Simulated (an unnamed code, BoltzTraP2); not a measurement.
# GaP: deformation potentials from strained cells

Wanted: volume and shear deformation potentials of GaP, with elastic constants from the same runs. The cell was relaxed beforehand at this level; its volume lies 6.6 % under that of the starting entry.

Program: the unnamed code. Level of theory: DFT LDA, scalar-relativistic, plane waves, PAW. Results are calculated unless marked as measured.

## 1. The starting structure

It takes space group R-3m (No. 166, trigonal). The conventional cell has a = 3.795 Å, b = 3.795 Å, c = 18.893 Å, α = 90.00°, β = 90.00°, γ = 120.00°. Nearest to Ga lie 3 P at 2.35 Å and 1 Ga at 2.42 Å. Nearest to P lie 1 P at 2.19 Å and 3 Ga at 2.35 Å. Farther neighbours are not listed.

## 2. Tight relaxation

The runs that follow take small differences, which need a base closer to rest than an ordinary relaxation gives.

input.yaml reads:

```yaml
crystal:
  lattice:
    - [1.8976971124, 1.0956357755, 6.2977165422]
    - [-1.8976971124, 1.0956357755, 6.2977165422]
    - [0.0, -2.1912720406, 6.297716457]
  atoms:
    - { symbol: Ga, position: [0.4359566878, 0.4359566878, 0.4359566878] }
    - { symbol: Ga, position: [0.5640433122, 0.5640433122, 0.5640433122] }
    - { symbol: P, position: [0.0580516794, 0.0580516794, 0.0580516794] }
    - { symbol: P, position: [0.9419483206, 0.9419483206, 0.9419483206] }
kpoints:
  mp_grid: { grid: [9, 9, 9] }
hamiltonian:
  xc: lda
scf:
  occupations: { method: fixed }
output:
  forces: true
  stress: true
  eigenvalues: true
relax:
  adjacent_minimum: "off"
  f_tol: 0.001
  max_steps: 60
  cell: { stress_tol: 0.01 }
```

Started as:

```bash
dft run input.yaml --threads 2 --pin off --max-ram 5120MiB --backend cpu --events-out ev --progress --plain --runs-dir out
```

Numbers of over 12 decimals in the logs are rounded to 6 here.

Output:

```text
[...]
cell:  # Å, volume = 78.5647 Å³
    - [1.897697, 1.095636, 6.297717]
    - [-1.897697, 1.095636, 6.297717]
    - [0.0, -2.191272, 6.297716]
  atoms:
    - { symbol: Ga, position: [0.4359566878, 0.4359566878, 0.4359566878] }
    - { symbol: Ga, position: [0.5640433122, 0.5640433122, 0.5640433122] }
    - { symbol: P, position: [0.0580516794, 0.0580516794, 0.0580516794] }
    - { symbol: P, position: [0.941948, 0.941948, 0.941948] }
[key lines of the parts left out:]
SCF converged after 6 iterations
Free energy (F): -8867.034134 eV
Fermi energy:    7.547683 eV
P = ⅓ Tr σ = -0.0026 GPa (-0.026 kbar)
```

Wall time 4.6 s (2 threads of Intel Xeon 6975P-C (Granite Rapids), shared host); peak memory 0.45 GiB; 9 s of CPU time.

Little changed from the start: no atom moved by 0.005 Å and no cell edge by 0.1 %.

This step gave:

| Item | Value |
| --- | --- |
| free energy | -8867.0341 eV |
| pressure | -0.002642 GPa |
| energy per atom | -2216.7585 eV |
| volume per atom | 19.64 Å³ |
| VBM k | 0, 0, 0 |
| CBM k | 0.1111, -0.4444, -0.4444 |
| gap on the ground-state mesh | 0.7427 eV |
| direct gap on the ground-state mesh | 1.147 eV |

## 3. Effective masses

The curvature is taken from levels at small steps around each extremum, in 13 directions and at two step lengths.

input.yaml, the sections that differ from step 2:

```yaml
scf:
  occupations: { method: gaussian, width: 0.01 }
  n_extra_bands: 10
output:
  eigenvalues: true
  eigenstates:
    kpoints:
      - [0.0, -0.5, -0.5]
      - [0.002416223, -0.502416223, -0.5]
      - [0.001395007, -0.498604993, -0.502790014]
      - [0.008018502, -0.491981498, -0.491981498]
      - [0.002694946, -0.500722109, -0.501972838]
      - [0.000722109, -0.502694946, -0.498027162]
      - [0.007378465, -0.496038591, -0.494330063]
      - [-0.003961409, -0.507378465, -0.505669937]
      [... 151 more points cut here ...]
checkpoint:
  read: start.run
  write: ck
  compress: false
  write_wavefunctions: false
  write_every: 100000
# crystal, kpoints, hamiltonian: as in step 2
# relax: removed
```

Output:

```text
[...]
Crystal: 4 atoms, lattice volume = 78.565 Å³
Basis set: ecut = 420 eV, 1533 PW (Γ), FFT grids on a1−a3, a2−a3, a3
Bands: 28, of which v1, the nominal top of the filled ones, is band 18 counted from 1 (17 counted from 0)
Symmetry: 12 space group operations
[...]
k-points: 85 of 729
[...]
--- Band table (eV; the first three rows and the last of 85) ---
  k-point 0: bands = [... 14 lower, 5.7096, 7.3037, 7.5477, 7.5477, 8.6944, 9.3835, 10.2605, 11.1552, ... 6 higher]
  k-point 1: bands = [... 14 lower, 5.5337, 6.3596, 7.0633, 7.1963, 9.4875, 9.7962, 10.4841, 11.4535, ... 6 higher]
  k-point 2: bands = [... 14 lower, 4.5760, 5.1539, 6.4052, 6.5338, 9.7562, 10.0695, 10.4627, 12.4424, ... 6 higher]
  k-point 84: bands = [... 14 lower, 4.9241, 5.5792, 6.4689, 7.0734, 9.5132, 10.3803, 11.3431, 11.6224, ... 6 higher]
[key lines of the parts left out:]
SCF converged after 3 iterations
Free energy (F): -8867.034134 eV
Fermi energy:    7.918975 eV
```

The job ended after 4.7 s (2 threads; peak memory 0.45 GiB; 9.1 s of CPU time).

Numbers from this step:

* gap: 0.6524 eV
* least direct gap at the extrema: 1.147 eV

Principal masses from central differences at 0.008 and 0.03 1/Å; none where several bands meet, where no mass tensor could be fitted or where the gap at the point is too small for a parabola. Band extrema:

```csv
band,point,k1,k2,k3,valleys in the zone,degeneracy,E - E_VBM (eV),direct gap there (eV),m1 (m_e),m2 (m_e),m3 (m_e),DOS mass of one valley (m_e),conductivity mass (m_e),non-parabolicity (1/eV)
conduction,F,0,-0.5,-0.5,3,1,0.6524,1.27,0.168,0.357,0.406,0.29,0.267,-
conduction,Γ-T 0.16,0.0818,0.0818,0.0818,2,1,1.144,1.164,0.15,0.15,4.93,0.48,0.221,-
valence,Γ,0,0,0,1,2,0,1.147,-,-,-,-,-,-
```

The refined gap is 0.652 eV, 90 meV under the value on the ground-state mesh, which misses an extremum.

## 4. Strained cell: uniform, +0.5 %

Uniform scaling of the cell gives the volume potentials and the stiffness against it.

The cell differs from the one that the last finished run ended in (a 6.668 → 6.701 Å, b 6.668 → 6.701 Å, c 6.668 → 6.701 Å).

input.yaml reads:

```yaml
crystal:
  lattice:
    - [1.907185598, 1.1011139543, 6.3292051249]
    - [-1.907185598, 1.1011139543, 6.3292051249]
    - [0.0, -2.2022284008, 6.3292050393]
  atoms:
    - { symbol: Ga, position: [0.4359566878, 0.4359566878, 0.4359566878] }
    - { symbol: Ga, position: [0.5640433122, 0.5640433122, 0.5640433122] }
    - { symbol: P, position: [0.0580516794, 0.0580516794, 0.0580516794] }
    - { symbol: P, position: [0.9419483206, 0.9419483206, 0.9419483206] }
kpoints:
  mp_grid: { grid: [6, 6, 6] }
hamiltonian:
  xc: lda
scf:
  occupations: { method: gaussian, width: 0.01 }
  n_extra_bands: 8
output:
  forces: true
  stress: true
  eigenvalues: true
  eigenstates:
    kpoints:
      - [0.0, 0.5, 0.5]
      - [0.5, 0.0, 0.5]
      - [0.5, 0.5, 0.0]
      - [-0.081821527, -0.081821527, -0.081821527]
      - [0.0, 0.0, 0.0]
  write_potential: true
  volumetric_format: npy
relax:
  adjacent_minimum: "off"
  f_tol: 0.002
  max_steps: 30
```

Output:

```text
[...]
--- Relaxed structure (4 steps of the walk, 4 accepted, 0 SCFs on fresh bases) ---
  F+E_penalty+E_count = -8867.01235627 eV   max|allowed force component| = 1.268e-3 eV/Å
  atoms:
    - { symbol: Ga, position: [0.435878, 0.435878, 0.435878] }
    - { symbol: Ga, position: [0.564122, 0.564122, 0.564122] }
    - { symbol: P, position: [0.057980, 0.057980, 0.057980] }
    - { symbol: P, position: [0.942020, 0.942020, 0.942020] }
[key lines of the parts left out:]
SCF converged after 2 iterations
Free energy (F): -8867.012356 eV
Fermi energy:    7.689894 eV
P = ⅓ Tr σ = -1.1955 GPa (-11.955 kbar)
```

Elapsed: 3.5 s, on 2 threads; peak memory 0.4 GiB.

Hardly anything moved in the relaxation; the energy changed by under 0.2 meV an atom.

From the run's Fermi level; bands 1 to 18 are filled. Levels at the listed points:

```csv
k1,k2,k3,band 16 (eV),band 17 (eV),band 18 (eV),band 19 (eV),band 20 (eV),band 21 (eV)
0,0.5,0.5,-3.567,-1.628,-0.9311,0.3301,0.9672,1.182
0.5,0,0.5,-3.567,-1.628,-0.9311,0.3301,0.9672,1.182
0.5,0.5,0,-3.567,-1.628,-0.9311,0.3301,0.9672,1.182
-0.0818,-0.0818,-0.0818,-0.9179,-0.3489,-0.3489,0.7732,1.728,2.371
0,0,0,-0.5773,-0.3301,-0.3301,0.7803,1.389,2.361
```

The pressure is -1.20 GPa.

## 5. Strained cell: uniform, -0.5 %

The opposite sign, so that central differences cancel the even orders.

The cell differs from the one that the last finished run ended in (a 6.701 → 6.635 Å, b 6.701 → 6.635 Å, c 6.701 → 6.635 Å).

input.yaml, as its differences from that of step 4:

```diff
@@ -2,5 +2,5 @@
   lattice:
-    - [1.907185598, 1.1011139543, 6.3292051249]
-    - [-1.907185598, 1.1011139543, 6.3292051249]
-    - [0.0, -2.2022284008, 6.3292050393]
+    - [1.8882086269, 1.0901575966, 6.2662279595]
+    - [-1.8882086269, 1.0901575966, 6.2662279595]
+    - [0.0, -2.1803156804, 6.2662278747]
   atoms:
```

Output:

```text
[...]
Crystal: 4 atoms, lattice volume = 77.392 Å³
Basis set: ecut = 420 eV, 1497 PW (Γ), FFT grids on a1−a2, a2, −a2+a3
Bands: 26, of which v1, the nominal top of the filled ones, is band 18 counted from 1 (17 counted from 0)
Symmetry: 12 space group operations
[...]
k-points: 32 of 216
[...]
--- Relaxed structure (3 steps of the walk, 3 accepted, 0 SCFs on fresh bases) ---
  F+E_penalty+E_count = -8867.01194906 eV   max|allowed force component| = 1.093e-3 eV/Å
  atoms:
    - { symbol: Ga, position: [0.436003, 0.436003, 0.436003] }
    - { symbol: Ga, position: [0.563997, 0.563997, 0.563997] }
    - { symbol: P, position: [0.058128, 0.058128, 0.058128] }
    - { symbol: P, position: [0.941872, 0.941872, 0.941872] }
[key lines of the parts left out:]
SCF converged after 4 iterations
Free energy (F): -8867.011949 eV
Fermi energy:    8.067268 eV
P = ⅓ Tr σ = 1.3229 GPa (13.229 kbar)
```

Run time: 2.9 s. Hardware: 2 threads; peak memory 0.4 GiB; 5.6 s of CPU time.

Hardly anything moved in the relaxation; the energy changed by under 0.2 meV an atom.

From the run's Fermi level; bands 1 to 18 are filled. Levels at the listed points:

```csv
k1,k2,k3,band 16 (eV),band 17 (eV),band 18 (eV),band 19 (eV),band 20 (eV),band 21 (eV)
0,0.5,0.5,-3.659,-1.667,-0.9559,0.3202,0.9216,1.265
0.5,0,0.5,-3.659,-1.667,-0.9559,0.3202,0.9216,1.265
0.5,0.5,0,-3.659,-1.667,-0.9559,0.3202,0.9216,1.265
-0.0818,-0.0818,-0.0818,-0.8972,-0.3402,-0.3402,0.8588,1.97,2.408
0,0,0,-0.5615,-0.3202,-0.3202,0.8583,1.627,2.414
```

The pressure is 1.32 GPa.

## 6. Strained cell: along x, +0.5 %

A stretch along x gives the potentials and stresses for that axis.

input.yaml, as its differences from that of step 5:

```diff
@@ -2,5 +2,5 @@
   lattice:
-    - [1.8882086269, 1.0901575966, 6.2662279595]
-    - [-1.8882086269, 1.0901575966, 6.2662279595]
-    - [0.0, -2.1803156804, 6.2662278747]
+    - [1.907185598, 1.0956357755, 6.2977165422]
+    - [-1.907185598, 1.0956357755, 6.2977165422]
+    - [0.0, -2.1912720406, 6.297716457]
   atoms:
```

Output:

```text
[...]
Crystal: 4 atoms, lattice volume = 78.958 Å³
Basis set: ecut = 420 eV, 1533 PW (Γ), FFT grids on a1−a2, a2, −a2+a3
Bands: 26, of which v1, the nominal top of the filled ones, is band 18 counted from 1 (17 counted from 0)
Symmetry: 4 space group operations
[...]
k-points: 68 of 216
[...]
--- Relaxed structure (3 steps of the walk, 3 accepted, 0 SCFs on fresh bases) ---
  F+E_penalty+E_count = -8867.01593790 eV   max|allowed force component| = 4.578e-4 eV/Å
  atoms:
    - { symbol: Ga, position: [0.435936, 0.435936, 0.435781] }
    - { symbol: Ga, position: [0.564064, 0.564064, 0.564219] }
    - { symbol: P, position: [0.057699, 0.057699, 0.058889] }
    - { symbol: P, position: [0.942301, 0.942301, 0.941111] }
[key lines of the parts left out:]
SCF converged after 4 iterations
Free energy (F): -8867.015938 eV
Fermi energy:    7.824549 eV
P = ⅓ Tr σ = -0.3847 GPa (-3.847 kbar)
```

Run time: 5.5 s. Hardware: 2 threads; peak memory 0.44 GiB.

No atom moved by 0.005 Å in the relaxation.

From the run's Fermi level; bands 1 to 18 are filled. Levels at the listed points:

```csv
k1,k2,k3,band 16 (eV),band 17 (eV),band 18 (eV),band 19 (eV),band 20 (eV),band 21 (eV)
0,0.5,0.5,-3.603,-1.638,-0.9369,0.3255,0.9478,1.221
0.5,0,0.5,-3.603,-1.638,-0.9369,0.3255,0.9478,1.221
0.5,0.5,0,-3.649,-1.684,-0.9401,0.3321,0.8914,1.193
-0.0818,-0.0818,-0.0818,-0.9028,-0.3833,-0.3448,0.7663,1.816,2.366
0,0,0,-0.5652,-0.3638,-0.3254,0.7701,1.483,2.356
```

## 7. Strained cell: along x, -0.5 %

The opposite sign, so that central differences cancel the even orders.

input.yaml, as its differences from that of step 6:

```diff
@@ -2,4 +2,4 @@
   lattice:
-    - [1.907185598, 1.0956357755, 6.2977165422]
-    - [-1.907185598, 1.0956357755, 6.2977165422]
+    - [1.8882086269, 1.0956357755, 6.2977165422]
+    - [-1.8882086269, 1.0956357755, 6.2977165422]
     - [0.0, -2.1912720406, 6.297716457]
```

Output:

```text
[...]
Crystal: 4 atoms, lattice volume = 78.172 Å³
Basis set: ecut = 420 eV, 1525 PW (Γ), FFT grids on a1−a2, a2, −a2+a3
Bands: 26, of which v1, the nominal top of the filled ones, is band 18 counted from 1 (17 counted from 0)
Symmetry: 4 space group operations
[...]
k-points: 68 of 216
[...]
--- Relaxed structure (4 steps of the walk, 4 accepted, 0 SCFs on fresh bases) ---
  F+E_penalty+E_count = -8867.01559380 eV   max|allowed force component| = 1.238e-4 eV/Å
  atoms:
    - { symbol: Ga, position: [0.435922, 0.435922, 0.436161] }
    - { symbol: Ga, position: [0.564078, 0.564078, 0.563839] }
    - { symbol: P, position: [0.058393, 0.058393, 0.057250] }
    - { symbol: P, position: [0.941607, 0.941607, 0.942750] }
[key lines of the parts left out:]
SCF converged after 3 iterations
Free energy (F): -8867.015594 eV
Fermi energy:    7.945678 eV
P = ⅓ Tr σ = 0.4326 GPa (4.326 kbar)
```

The job ended after 6.8 s (2 threads; peak memory 0.44 GiB; 13 s of CPU time).

Hardly anything moved in the relaxation; the energy changed by under 0.2 meV an atom.

From the run's Fermi level; bands 1 to 18 are filled. Levels at the listed points:

```csv
k1,k2,k3,band 16 (eV),band 17 (eV),band 18 (eV),band 19 (eV),band 20 (eV),band 21 (eV)
0,0.5,0.5,-3.639,-1.673,-0.9663,0.3101,0.9255,1.207
0.5,0,0.5,-3.639,-1.673,-0.9663,0.3101,0.9255,1.207
0.5,0.5,0,-3.591,-1.625,-0.9642,0.3015,0.9836,1.236
-0.0818,-0.0818,-0.0818,-0.9283,-0.3614,-0.3209,0.8489,1.863,2.394
0,0,0,-0.5898,-0.3418,-0.3015,0.8502,1.517,2.398
```

## 8. Strained cell: along z, +0.5 %

A stretch along z gives the potentials and stresses for that axis.

The cell differs from the one that the last finished run ended in (a 6.665 → 6.698 Å, b 6.665 → 6.698 Å, c 6.668 → 6.698 Å).

input.yaml, as its differences from that of step 7:

```diff
@@ -2,5 +2,5 @@
   lattice:
-    - [1.8882086269, 1.0956357755, 6.2977165422]
-    - [-1.8882086269, 1.0956357755, 6.2977165422]
-    - [0.0, -2.1912720406, 6.297716457]
+    - [1.8976971124, 1.0956357755, 6.3292051249]
+    - [-1.8976971124, 1.0956357755, 6.3292051249]
+    - [0.0, -2.1912720406, 6.3292050393]
   atoms:
```

Output:

```text
[...]
Crystal: 4 atoms, lattice volume = 78.958 Å³
Basis set: ecut = 420 eV, 1545 PW (Γ), FFT grids on a1−a2, a2, −a2+a3
Bands: 26, of which v1, the nominal top of the filled ones, is band 18 counted from 1 (17 counted from 0)
Symmetry: 12 space group operations
[...]
k-points: 32 of 216
[...]
--- Relaxed structure (4 steps of the walk, 4 accepted, 0 SCFs on fresh bases) ---
  F+E_penalty+E_count = -8867.01536643 eV   max|allowed force component| = 6.093e-4 eV/Å
  atoms:
    - { symbol: Ga, position: [0.435994, 0.435994, 0.435994] }
    - { symbol: Ga, position: [0.564006, 0.564006, 0.564006] }
    - { symbol: P, position: [0.057895, 0.057895, 0.057895] }
    - { symbol: P, position: [0.942105, 0.942105, 0.942105] }
[key lines of the parts left out:]
SCF converged after 2 iterations
Free energy (F): -8867.015366 eV
Fermi energy:    7.811268 eV
P = ⅓ Tr σ = -0.4162 GPa (-4.162 kbar)
```

The job ended after 3.5 s (2 threads; peak memory 0.4 GiB; 6.6 s of CPU time).

From the run's Fermi level; bands 1 to 18 are filled. Levels at the listed points:

```csv
k1,k2,k3,band 16 (eV),band 17 (eV),band 18 (eV),band 19 (eV),band 20 (eV),band 21 (eV)
0,0.5,0.5,-3.573,-1.634,-0.96,0.309,0.9813,1.184
0.5,0,0.5,-3.573,-1.634,-0.96,0.309,0.9813,1.184
0.5,0.5,0,-3.573,-1.634,-0.96,0.309,0.9813,1.184
-0.0818,-0.0818,-0.0818,-0.9445,-0.3278,-0.3278,0.8535,1.773,2.397
0,0,0,-0.603,-0.3089,-0.3089,0.8573,1.423,2.399
```

(Part 1 of 2 ends here.)

[Launcher and loader lines and one remark on files are left out of these logs.]

[Logs are printed without paths, hosts, clocks, repeated set-up lines and the standing remarks that a program may print on its own settings, such as how far it seeks lower states.]

[Hosts, paths, dates, database ids (printed as entryN), source tags and the programs' standing remarks are cut or masked in the printed files.]
